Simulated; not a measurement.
**Cost against accuracy in the optics of Si (model structure)**

Aim: to see which settings the spectrum of Si (model structure) depends on, and what each costs. The cell was made here by substitution or stacking, whether or not such a phase is known.

Calculated with an electronic-structure code; DFT, PBE, plane-wave PAW, default files, scalar-relativistic, independent-particle optical response without local fields.

Most raw output is cut from this account.

**1. Starting point**

The cell holds 2 atoms: 2 Si. Cell: a = 3.474 Å, b = 3.474 Å, c = 23.951 Å, α = 90.0°, β = 90.0°, γ = 60.0°. All C replaced by Si in a single layer of C. Vacuum lies along c. The height across the vacuum is the one that the program set for its solve, not the one typed.

**2. Relaxation**

Spectra hang on bond lengths, so the cell is first brought to its minimum.

This step: DFT, PBE, plane-wave PAW, default files, scalar-relativistic, relaxation.

File input.yaml:

```yaml
crystal:
  lattice:
    - [3.47402859, 0.0, 0.0]
    - [1.73701429, 3.00859701, 0.0]
    - [0.0, 0.0, 16.05355218]
  atoms:
    - { symbol: Si, position: [0.0, 0.0, 0.49764077] }
    - { symbol: Si, position: [0.33333333, 0.33333333, 0.50235923] }
  periodic: [true, true, false]
kpoints:
  mp_grid: { grid: [9, 9, 1] }
scf:
  occupations: { method: fermi_dirac, width: 0.05 }
hamiltonian:
  xc: pbe
  pseudopotentials: { kind: paw }
output:
  forces: true
  stress: true
relax:
  f_tol: 0.02
  max_steps: 50
  cell: {}
```

On the command line:

```console
> dft run input.yaml --threads 4 --pin off --max-ram 8192MiB --backend cpu --events-out ev --progress --plain --runs-dir out
```

Elapsed: 4.1 s, on 4 threads of Intel Xeon Platinum 8488C (Sapphire Rapids), shared host; peak memory 0.55 GiB; 13 s of CPU time.

With the open boundary the program solves in a cell lengthened to 24.0 Å along the normal; volumes below are of that cell.

The steps of the relaxation:

```csv
step,energy less that of the first step (eV),largest force component (eV/Å),volume (Å³)
1,0.0000,0.4622,250.34
2,-1.1584,0.3491,275.34
3,-1.6367,0.2543,299.92
4,-1.7036,0.1592,309.67
5,-1.7074,0.0679,308.70
6,-1.7091,0.0018,310.04
7*,-1.7151,0.0019,310.04
8,-1.7151,0.0000,310.39
9*,-1.7151,0.0000,310.39
```

Relaxation steps marked * repeat the geometry before them on a plane-wave basis chosen anew for their cell, so energy and pressure can jump there.

The run keeps the 12 symmetry operations that it works with, so distortions that break them were not tested.

| cell as run | before | after | change |
| --- | --- | --- | --- |
| a (Å) | 3.474 | 3.868 | +11.3 % |
| b (Å) | 3.474 | 3.868 | +11.3 % |

The atoms that moved most (Å, along periodic axes as changes of fractional coordinates times the final cell, across vacuum about the mean position):

```
atom     dx     dy      dz  length
 Si1  0.000  0.000  -0.189   0.189
 Si2  0.000  0.000   0.189   0.189
```

Final coordinates:

```cif
data_structure
_symmetry_space_group_name_H-M 'P 1'
_symmetry_Int_Tables_number 1
_cell_length_a 3.8683
_cell_length_b 3.8683
_cell_length_c 23.9515
_cell_angle_alpha 90.000
_cell_angle_beta 90.000
_cell_angle_gamma 60.000
_cell_volume 310.39
loop_
_atom_site_label
_atom_site_type_symbol
_atom_site_fract_x
_atom_site_fract_y
_atom_site_fract_z
_atom_site_occupancy
Si1 Si 0.00000 0.00000 0.32567 1
Si2 Si 0.33333 0.33333 0.34458 1
```

**3. Spectrum**

With the density converged, the vertical transitions are summed over the zone.

This step: DFT, PBE, plane-wave PAW, default files, scalar-relativistic, independent-particle optical response without local fields.

File input.yaml:

```yaml
crystal:
  lattice:
    - [3.8683149093, 3.2e-09, 0.0]
    - [1.9341574519, 3.3500589829, 0.0]
    - [0.0, 0.0, 15.45]
  atoms:
    - { symbol: Si, position: [0.0, 0.0, 0.4853466039] }
    - { symbol: Si, position: [0.3333333333, 0.3333333333, 0.5146533961] }
kpoints:
  mp_grid: { grid: [11, 11, 1] }
scf:
  occupations: { method: fermi_dirac, width: 0.05 }
hamiltonian:
  xc: pbe
  pseudopotentials: { kind: paw }
output:
  optics:
    e_range: [0, 20]
    de: 0.05
    sigma: 0.15
    drude_damping: 0.05
    nscf_kmesh: { grid: [18, 18, 1] }
    bands: { spectra_wanted_up_to: 20 }
```

It took 17 s on 4 threads; peak memory 1.1 GiB.

This step gave:

- strongest absorbance peak: 3.850 eV
- peak absorbance: 25.93 %
- bands summed: 70
- spectra valid up to: 26.69 eV
- program's estimate of the k-sum error in Im epsilon: 0.04 %
- electrons in the f-sum: 7.183

The absorbance of the free sheet, E ∥ x or y has structure finer than the step of the table below, so its rows give means over 0.5 eV, whole bins alone (the curve runs from 0.3 to 20 eV). Peaks (eV: height): 1.65: 8.87, 3.85: 25.9.

Table of absorbance of the free sheet, E ∥ x or y by photon energy; means over each step:

| photon energy (eV) | absorbance of the free sheet, E ∥ x or y (%) |
| --- | --- |
| 1.0 | 3.52 |
| 1.5 | 7.04 |
| 2.0 | 4.09 |
| 2.5 | 1.57 |
| 3.0 | 1.56 |
| 3.5 | 9.39 |
| 4.0 | 20.9 |
| 4.5 | 12.6 |
| 5.0 | 8.23 |
| 5.5 | 5.79 |
| 6.0 | 4.44 |
| 6.5 | 3.84 |
| 7.0 | 2.59 |
| 7.5 | 2.10 |
| 8.0 | 1.70 |
| 8.5 | 1.41 |
| 9.0 | 1.12 |
| 9.5 | 1.09 |
| 10.0 | 1.04 |
| 10.5 | 0.847 |
| 11.0 | 0.708 |
| 11.5 | 0.813 |
| 12.0 | 0.738 |
| 12.5 | 0.624 |
| 13.0 | 0.580 |
| 13.5 | 0.511 |
| 14.0 | 0.444 |
| 14.5 | 0.380 |
| 15.0 | 0.396 |
| 15.5 | 0.406 |
| 16.0 | 0.308 |
| 16.5 | 0.276 |
| 17.0 | 0.234 |
| 17.5 | 0.230 |
| 18.0 | 0.193 |
| 18.5 | 0.191 |
| 19.0 | 0.174 |
| 19.5 | 0.164 |

**4. Coarser mesh, 9×9×1**

A change of the response mesh tests the sum over the zone.

input.yaml, as its differences from that of step 3:

```diff
@@ -21,3 +21,3 @@
     drude_damping: 0.05
-    nscf_kmesh: { grid: [18, 18, 1] }
+    nscf_kmesh: { grid: [9, 9, 1] }
     bands: { spectra_wanted_up_to: 20 }
```

Run time: 7 s. Hardware: 4 threads; peak memory 0.75 GiB; 26 s of CPU time.

This step gave:

* program's estimate of the k-sum error in Im epsilon: 0.12 %

The absorbance of the free sheet has structure finer than the step of the table below, so its rows give means over 0.5 eV, whole bins alone (the curve runs from 0.3 to 20 eV). Peaks (eV: height): base run 1.65: 8.87, 3.85: 25.9; coarser mesh, 9×9×1 1.65: 8.87, 3.85: 25.9.

The runs together. Table of absorbance of the free sheet by photon energy; means over each step:

```csv
photon energy (eV),base run (%),"coarser mesh, 9×9×1 (%)"
1.0,3.52,3.52
1.5,7.04,7.04
2.0,4.09,4.09
2.5,1.57,1.57
3.0,1.56,1.56
3.5,9.39,9.39
4.0,20.9,20.9
4.5,12.6,12.6
5.0,8.23,8.23
5.5,5.79,5.79
6.0,4.44,4.44
6.5,3.84,3.84
7.0,2.59,2.59
7.5,2.10,2.10
8.0,1.70,1.70
8.5,1.41,1.42
9.0,1.12,1.12
9.5,1.09,1.09
10.0,1.04,1.04
10.5,0.847,0.847
11.0,0.708,0.708
11.5,0.813,0.814
12.0,0.738,0.738
12.5,0.624,0.624
13.0,0.580,0.580
13.5,0.511,0.510
14.0,0.444,0.444
14.5,0.380,0.381
15.0,0.396,0.396
15.5,0.406,0.406
16.0,0.308,0.308
16.5,0.276,0.276
17.0,0.234,0.234
17.5,0.230,0.230
18.0,0.193,0.193
18.5,0.191,0.191
19.0,0.174,0.174
19.5,0.164,0.164
```

The strongest peak stays at 3.85 eV, in 41 % of the base run's time.

**5. Outcome**

```json
{
  "strongest absorbance peak": "3.85 eV",
  "peak absorbance": "25.9 %"
}
```

In the base run the highest peak of the absorbance, the carriers’ rise at the lowest energies apart, is 25.9 % of normally incident light, at 3.85 eV (E ∥ x, up to 20 eV). The carriers' damping of 0.05 eV is typed, not computed; it shapes the response at the lowest energies. In the base run the cell is 15.4 Å high, and the in-plane polarisability is (ε − 1) times that height over 4π; a run in another cell uses its own height. The bands touch at points that the ground state's mesh misses, so this is a semimetal, and its carriers come from the smearing. The Fermi-Dirac width of 0.05 eV acts as an electron temperature of 580 K in the carriers' term.

[Logs are printed without paths, hosts, clocks, repeated set-up lines and the standing remarks that a program may print on its own settings, such as how far it seeks lower states.]

[Hosts, paths, dates, database ids (printed as entryN), source tags and the programs' standing remarks are cut or masked in the printed files.]
